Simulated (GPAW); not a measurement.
Computed results, one entry a study.

Dielectric function and optical constants of KF (Carobbiite). It takes space group Fm-3m (No. 225, cubic). The conventional cell has a = 5.344 Å, b = 5.344 Å, c = 5.344 Å, α = 90.00°, β = 90.00°, γ = 90.00°. K has 6 F at 2.67 Å nearest. Nearest to F lie 6 K at 2.67 Å. Farther neighbours and most contacts between anions are not listed. The calculation used DFT, LDA, plane-wave PAW (GPAW data sets), scalar-relativistic, RPA, optical limit (and 2 further levels or steps) in GPAW 26.7.0, with response mesh 16×16×16, line width 0.1 eV, local field cutoff 30 eV, cutoff 400 eV, RPA kernel in one of its runs. The electronic dielectric constant ε∞, mean over x, y and z (by symmetry where fewer were run) (RPA) is 1.99 and the main peak of Im epsilon, first axis is 25.5 eV. It took 3 runs, 87 s in all on 1 thread of Arm Neoverse V1, shared host (the runs of this entry). At this level (LDA, RPA) KF has ε∞ = 1.99 and n = 1.41 at 1550 nm, and Im ε peaks at 25.5 eV. On the mesh the gap is 5.78 eV and the least direct gap 5.79 eV. In this version of GPAW the matrix elements of the optical limit are incomplete, which can lower ε − 1 by up to a tenth where first-row anions or d states rule, and shift it by more in d metals. Excitons and phonon-assisted transitions are missing; LDA gaps are as a rule too small, which pulls the onset down and ε∞ up. Distinct maxima of Im ε, read by a parabola through the highest points, lie at 10.15 eV (1.7), 11.68 eV (1.3), 25.49 eV (2.7) and 28.36 eV (1.4).

```
K F
1.0
     0.00000    2.67185    2.67185
     2.67185    0.00000    2.67185
     2.67185    2.67185    0.00000
K F
1 1
Direct
  0.00000 0.00000 0.00000
  0.50000 0.50000 0.50000
```

[Machine, clock and banner lines and Python warnings are left out of the logs.]

[Logs are printed without paths, hosts, clocks, repeated set-up lines and the standing remarks that a program may print on its own settings, such as how far it seeks lower states.]

[Hosts, paths, dates, database ids (printed as entryN), source tags and the programs' standing remarks are cut or masked in the printed files.]
